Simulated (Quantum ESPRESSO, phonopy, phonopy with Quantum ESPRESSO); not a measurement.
# NaI (Fm-3m): a volume series of phonon spectra, part 7 of 8

Wanted: mode Grüneisen parameters of NaI and a free-energy fit over volumes.

What experiment has found for this phase:
- volume expansion coefficient 135 1e-6/K near room temperature (given in “Descriptors for thermal expansion in solids”, 2017, arXiv:1701.03966)

Quantum ESPRESSO 7.5; DFT LDA, scalar-relativistic, plane waves, GBRV ultrasoft pseudopotentials.

So far. Step 21 (Ground state at this cell, V/V0 1.06): The run ends at a pressure of -1.06 GPa. Step 22 (Zone-centre response): The Born charges sum to zero within 0.12 e; the rest is removed before use. Acoustic frequencies in this log differ from zero by the error of the sum rule, which ph.x does not impose.

### Step 23. A displaced supercell

One atom (for the harmonic constants) or a pair of atoms (for the cubic ones) is moved by a few hundredths of an ångström; the forces on all atoms give a column of force constants. The threshold is tight because the forces are small.

System of this step: NaI. Symmetry: Imm2, No. 44, orthorhombic system. The conventional cell has a = 9.043 Å, b = 12.789 Å, c = 9.043 Å, α = 90.00°, β = 90.00°, γ = 90.00°. Nearest to Na lie 6 I at 3.18 to 3.21 Å. Nearest to Na lie 6 I at 3.20 Å. I has 6 Na at 3.20 Å nearest. Farther neighbours and most contacts between anions are not listed.

Contents of disp-00001.in:

```
&control
   calculation = 'scf'
   prefix = 'x'
   outdir = './tmp'
   pseudo_dir = './pseudo'
   tprnfor = .true.
   disk_io = 'none'
/
&system
   ibrav = 0
   nat = 16
   ntyp = 2
   ecutwfc = 45.0
   ecutrho = 270.0
   occupations = 'fixed'
   nbnd = 66
/
&electrons
   conv_thr = 1.0d-11
   mixing_beta = 0.7
   electron_maxstep = 100
/
ATOMIC_SPECIES
 Na     22.9898  Na.upf
 I     126.9045  I.upf
CELL_PARAMETERS angstrom
     0.000000000    6.394589215    6.394589215
     6.394589215    0.000000000    6.394589215
     6.394589215    6.394589215    0.000000000
ATOMIC_POSITIONS crystal
 Na     0.002211578   0.000000000   0.000000000
 Na     0.500000000   0.000000000   0.000000000
 Na     0.000000000   0.500000000   0.000000000
 Na     0.500000000   0.500000000   0.000000000
 Na     0.000000000   0.000000000   0.500000000
 Na     0.500000000   0.000000000   0.500000000
 Na     0.000000000   0.500000000   0.500000000
 Na     0.500000000   0.500000000   0.500000000
 I      0.250000000   0.250000000   0.250000000
 I      0.750000000   0.250000000   0.250000000
 I      0.250000000   0.750000000   0.250000000
 I      0.750000000   0.750000000   0.250000000
 I      0.250000000   0.250000000   0.750000000
 I      0.750000000   0.250000000   0.750000000
 I      0.250000000   0.750000000   0.750000000
 I      0.750000000   0.750000000   0.750000000
K_POINTS automatic
 3 3 3 0 0 0
```

Command:

```sh
> OMP_NUM_THREADS=1 mpirun -n 4 pw.x -nk 4 -in disp-00001.in > disp-00001.out
```

Log:

```text
[banner, memory and clock lines left out]
Program PWSCF v.7.5

     Message from routine setup:
     using ibrav=0 with symmetry is DISCOURAGED, use correct ibrav instead

     G-vector sticks info

     bravais-lattice index     =            0
     lattice parameter (alat)  =      17.0894  a.u.
     unit-cell volume          =    3529.1048 (a.u.)^3
     number of atoms/cell      =           16
     number of atomic types    =            2
     number of electrons       =       128.00
[...]
atom    1 type  1   force =     0.00000000   -0.00067043   -0.00067043
     atom    2 type  1   force =    -0.00000000    0.00014282    0.00014282
     atom    3 type  1   force =     0.00012808   -0.00000447    0.00001472
[...]
atom   15 type  2   force =     0.00000139    0.00000813    0.00000813
     atom   16 type  2   force =     0.00000010   -0.00000337   -0.00000337

     Total force =     0.001132     Total SCF correction =     0.000003
     Message from routine punch:
     Nothing written, as per user request (disk_io='none')
[key lines of the parts left out:]
!    total energy              =   -1280.07524009 Ry
convergence has been achieved in  12 iterations
```

Elapsed: 5.5 min, on 4 MPI ranks of Intel Xeon at 2.50GHz (Skylake/Cascade Lake), shared host; 22 min of CPU time.

### Step 24. Lattice dynamics at this volume, V/V0 1.06

This step: DFT LDA, scalar-relativistic, plane waves, GBRV ultrasoft pseudopotentials (phonopy with Quantum ESPRESSO 4.10.0 / 7.5).

Run time: 5.5 min. Hardware: 8 threads.

Phonopy, LO-TO term from ph.x's tensors. Phonon branches along the path, in cm⁻¹:

```
    point  branch 1  branch 2  branch 3  branch 4  branch 5  branch 6
        Γ         0         0         0       111       111       168
  halfway        29        29        63       118       118       144
        X        37        37        57       115       115       120
  halfway        39        45        56       113       118       121
        U        42        52        57       110       124       128
jump to K        42        52        57       110       124       128
  halfway        33        44        59       102       123       160
        Γ         0         0         0       111       111       168
  halfway        35        35        52       110       110       168
        L        48        48        73       109       109       168
  halfway        47        49        66       108       116       150
        W        48        48        57       116       122       122
  halfway        41        48        55       115       118       122
        X        37        37        57       115       115       120
```

The phonon branches as a text plot (rows in cm⁻¹):

```
    165 |****                    ********************
    158 |                       *                    *
    151 |    *                **                      *
    144 |     **            **                         *
    137 |                  *
    130 |       **        *                             *
    123 |         ***************                       *********
    116 |  **************        ****                *** ********
    109 |**              ***       **********************
    102 |                   *******
     95 |
     88 |
     81 |
     74 |                                       *****
     67 |       ***        *****               *     **
     60 |     **   ****   *     *            **        *****   **
     53 |    *         ****                 *        ***   ****
     46 |              ** *********            ****************
     39 |  **     ********    ** **        * **              ****
     32 |     ****              *  **    ** *
     25 |    *                   ****      *
     18 | ***                      ***  ***
     11 | *                          *  *
      4 |*                            **
         Γ           X  U|K            Γ         L        W     X
```

No mode is imaginary beyond numerical noise along the path. The highest zone-centre mode (no LO–TO term) moved by -14.9 % for a volume change of +6.0 %.

The time given is that of the 2 pw.x runs on displaced cells behind this step.

### Step 25. Self-consistent run, V/V0 1.085

A tight ground state at this cell gives the energy of this member; its pressure is the stress at this cutoff, which can carry an offset from the finite basis.

This step: DFT LDA, scalar-relativistic, plane waves, GBRV ultrasoft pseudopotentials (Quantum ESPRESSO 7.5).

System of this step: NaI. It takes space group Fm-3m (No. 225, cubic). Conventional cell: a = 6.444 Å, b = 6.444 Å, c = 6.444 Å, α = 90.00°, β = 90.00°, γ = 90.00°. Nearest to Na lie 6 I at 3.22 Å. Nearest to I lie 6 Na at 3.22 Å. Farther neighbours and most contacts between anions are not listed.

Contents of scf.in:

```
&control
   calculation = 'scf'
   prefix = 'x'
   outdir = './tmp'
   pseudo_dir = './pseudo'
   tprnfor = .true.
   tstress = .true.
/
&system
   ibrav = 0
   nat = 2
   ntyp = 2
   ecutwfc = 45.0
   ecutrho = 270.0
   occupations = 'fixed'
   nbnd = 10
/
&electrons
   conv_thr = 1.0d-12
   mixing_beta = 0.7
   electron_maxstep = 100
/
ATOMIC_SPECIES
 Na     22.9898  Na.upf
 I     126.9045  I.upf
CELL_PARAMETERS angstrom
     0.000000000    3.222235511    3.222235511
     3.222235511    0.000000000    3.222235511
     3.222235511    3.222235511    0.000000000
ATOMIC_POSITIONS crystal
 Na     0.000000000   0.000000000   0.000000000
 I      0.500000000   0.500000000   0.500000000
K_POINTS automatic
 4 4 4 0 0 0
```

Command:

```sh
> OMP_NUM_THREADS=1 mpirun -n 8 pw.x -nk 8 -in scf.in > scf.out
```

Log:

```text
[banner, memory and clock lines left out]
Program PWSCF v.7.5

     Message from routine setup:
     using ibrav=0 with symmetry is DISCOURAGED, use correct ibrav instead

     G-vector sticks info

     bravais-lattice index     =            0
     lattice parameter (alat)  =       8.6113  a.u.
     unit-cell volume          =     451.5423 (a.u.)^3
     number of atoms/cell      =            2
     number of atomic types    =            2
     number of electrons       =        16.00
[...]
atom    2 type  2   force =     0.00000000   -0.00000000    0.00000000

     Total force =     0.000000     Total SCF correction =     0.000000

     Computing stress (Cartesian axis) and pressure

          total   stress  (Ry/bohr**3)                   (kbar)     P=      -14.02
  -0.00009528  -0.00000000  -0.00000000          -14.02       -0.00       -0.00
  -0.00000000  -0.00009528  -0.00000000           -0.00      -14.02       -0.00
  -0.00000000  -0.00000000  -0.00009528           -0.00       -0.00      -14.02

     XML data file, charge density, pseudopotentials, collected wavefunctions
[key lines of the parts left out:]
!    total energy              =    -160.00799938 Ry
convergence has been achieved in  10 iterations
```

Run time: 6.2 s. Hardware: 8 MPI ranks.

The run ends at a pressure of -1.40 GPa.

### Step 26. Born charges and dielectric tensor

In a polar crystal the Born charges and ε∞ give the long-range dipole term that a finite supercell misses. They are those of this k-mesh and were not tested on a denser one; where the gap is small they converge slowly, and the LO modes with them.

Contents of ph.in:

```
phonons
&inputph
   prefix = 'x'
   outdir = './tmp'
   fildyn = 'x.dyn'
   tr2_ph = 1.0d-18
   epsil = .true.
/
0.000000000 0.000000000 0.000000000
```

scf.in is that of step 25.

Command:

```sh
> OMP_NUM_THREADS=1 mpirun -n 8 ph.x -nk 8 -in ph.in > ph.out
```

Log:

```text
[banner, memory and clock lines left out]
Program PHONON v.7.5

     ./tmp/x.save/

     IMPORTANT: XC functional enforced from input :
     Exchange-correlation= PZ
                           (   1   1   0   0   0   0   0)
     Any further DFT definition will be discarded
     Please, verify this is what you really want

     G-vector sticks info

     Check: negative core charge=   -0.000002
     Reading collected, re-writing distributed wavefunctions in ./tmp/

     Number and degeneracy of irreps per q-point
       N         xq(1)         xq(2)         xq(3)   N irreps
[...]
freq (    1) =      -0.262859 [THz] =      -8.768031 [cm-1]
     freq (    2) =      -0.262859 [THz] =      -8.768031 [cm-1]
     freq (    3) =      -0.262859 [THz] =      -8.768031 [cm-1]
     freq (    4) =       3.048808 [THz] =     101.697272 [cm-1]
     freq (    5) =       3.048808 [THz] =     101.697272 [cm-1]
     freq (    6) =       3.048808 [THz] =     101.697272 [cm-1]
 **************************************************************************

     Mode symmetry, O_h (m-3m)  point group:

     freq (   1-   3) =         -8.8  [cm-1]   --> T_1u G_15  G_4- I
     freq (   4-   6) =        101.7  [cm-1]   --> T_1u G_15  G_4- I
```

Wall time 90 s (8 MPI ranks); 12 min of CPU time.

ε∞:

```
3.76 0.00 0.00
0.00 3.76 0.00
0.00 0.00 3.76
```

The Born charges sum to zero within 0.12 e; the rest is removed before use. Acoustic frequencies in this log differ from zero by the error of the sum rule, which ph.x does not impose.

### Step 27. Forces on a displaced cell

One atom (for the harmonic constants) or a pair of atoms (for the cubic ones) is moved by a few hundredths of an ångström; the forces on all atoms give a column of force constants. The threshold is tight because the forces are small.

System of this step: NaI. It takes space group Imm2 (No. 44, orthorhombic). The conventional cell has a = 9.114 Å, b = 12.889 Å, c = 9.114 Å, α = 90.00°, β = 90.00°, γ = 90.00°. Nearest to Na lie 6 I at 3.21 to 3.24 Å. Nearest to Na lie 6 I at 3.22 Å. Nearest to I lie 6 Na at 3.22 Å. Farther neighbours and most contacts between anions are not listed.

Edit disp-00001.in of step 23 so:

```diff
@@ -26,7 +26,7 @@
 CELL_PARAMETERS angstrom
-     0.000000000    6.394589215    6.394589215
-     6.394589215    0.000000000    6.394589215
-     6.394589215    6.394589215    0.000000000
+     0.000000000    6.444471022    6.444471022
+     6.444471022    0.000000000    6.444471022
+     6.444471022    6.444471022    0.000000000
 ATOMIC_POSITIONS crystal
- Na     0.002211578   0.000000000   0.000000000
+ Na     0.002194460   0.000000000   0.000000000
  Na     0.500000000   0.000000000   0.000000000
```

Command:

```sh
> OMP_NUM_THREADS=1 mpirun -n 4 pw.x -nk 4 -in disp-00001.in > disp-00001.out
```

Log:

```text
[banner, memory and clock lines left out]
Program PWSCF v.7.5

     Message from routine setup:
     using ibrav=0 with symmetry is DISCOURAGED, use correct ibrav instead

     G-vector sticks info

     bravais-lattice index     =            0
     lattice parameter (alat)  =      17.2227  a.u.
     unit-cell volume          =    3612.3384 (a.u.)^3
     number of atoms/cell      =           16
     number of atomic types    =            2
     number of electrons       =       128.00
[...]
atom    1 type  1   force =    -0.00000000   -0.00060060   -0.00060060
     atom    2 type  1   force =     0.00000000    0.00014046    0.00014046
     atom    3 type  1   force =     0.00012673   -0.00000438    0.00001375
[...]
atom   15 type  2   force =     0.00000109    0.00001119    0.00001119
     atom   16 type  2   force =    -0.00000007   -0.00000376   -0.00000376

     Total force =     0.001017     Total SCF correction =     0.000002
     Message from routine punch:
     Nothing written, as per user request (disk_io='none')
[key lines of the parts left out:]
!    total energy              =   -1280.06810707 Ry
convergence has been achieved in  12 iterations
```

It took 6 min on 4 MPI ranks.

### Step 28. Lattice dynamics at this volume, V/V0 1.085

This step: DFT LDA, scalar-relativistic, plane waves, GBRV ultrasoft pseudopotentials (phonopy with Quantum ESPRESSO 4.10.0 / 7.5).

The job ended after 6 min (8 threads).

No mode is imaginary beyond numerical noise along the path. The highest zone-centre mode (no LO–TO term) moved by -20.8 % for a volume change of +8.5 %.

The time given is that of the 2 pw.x runs on displaced cells behind this step.

### Step 29. How the modes move with volume

This step: DFT LDA, scalar-relativistic, plane waves, GBRV ultrasoft pseudopotentials (phonopy 4.10.0).

Numbers from this step:

```yaml
share_of_modes_with_a_negative_grueneisen_parameter: 0.052
```

Mean Grüneisen, by row:

```
T (K)  heat-capacity-weighted mean  root mean square
   50                        1.465               1.7
  100                         1.62             1.815
  200                        1.662             1.844
  300                         1.67             1.849
  500                        1.674             1.852
  800                        1.675             1.852
```

The mean mode Grueneisen parameter by wavenumber:

```
wavenumber (cm⁻¹)  mean mode Grueneisen parameter
              3.0                               -
              9.1                          -0.331
             21.2                             0.5
             27.3                           0.647
             39.4                           0.579
             45.5                           0.904
             51.5                            1.31
             63.7                            1.51
             69.7                            1.57
             75.8                            1.63
             87.9                               -
             94.0                               -
            106.1                               -
            112.2                               -
            118.3                            2.49
            130.4                            2.41
            136.4                            2.37
            142.5                            2.31
            154.6                             1.7
            160.7                            1.53
            172.8                            1.31
            178.9                            1.25
```

Volume series, by row:

```
 V/V0  V (Å³/atom)  pressure (GPa)  E - E0 (meV/atom)  gap (eV)  zero-point energy (meV/atom)  lowest on the path (cm⁻¹)  highest at Gamma without the LO-TO term (cm⁻¹)
 0.98        30.22           0.441              0.981     3.653                         18.77                          0                                           137.1
    1        30.83          -0.001                  0      3.59                         18.07                          0                                           130.3
 1.02        31.45          -0.396              0.611      3.53                         17.41                          0                                           123.7
 1.04        32.07          -0.747              2.691     3.473                         16.76                          0                                           117.3
 1.06        32.69          -1.059              6.074     3.419                         16.12                          0                                           110.9
1.085        33.46          -1.402              11.88     3.357                         15.32                          0                                           103.2
```

The optical frequency at Gamma without the LO-TO term, mode 4 by V/V0:

```
  V/V0  optical frequency at Gamma without the LO-TO term, mode 4 (cm⁻¹)
0.9800                                                               137
1.0000                                                               130
1.0200                                                               124
1.0400                                                               117
1.0600                                                               111
1.0850                                                               103
```

[end of part 7 of 8]

[Logs are printed without paths, hosts, clocks, repeated set-up lines and the standing remarks that a program may print on its own settings, such as how far it seeks lower states.]

[Hosts, paths, dates, database ids (printed as entryN), source tags and the programs' standing remarks are cut or masked in the printed files.]

[A step with changed settings may run another functional than the one named; its input shows which.]

[Of the runs on displaced cells, only some may be shown.]
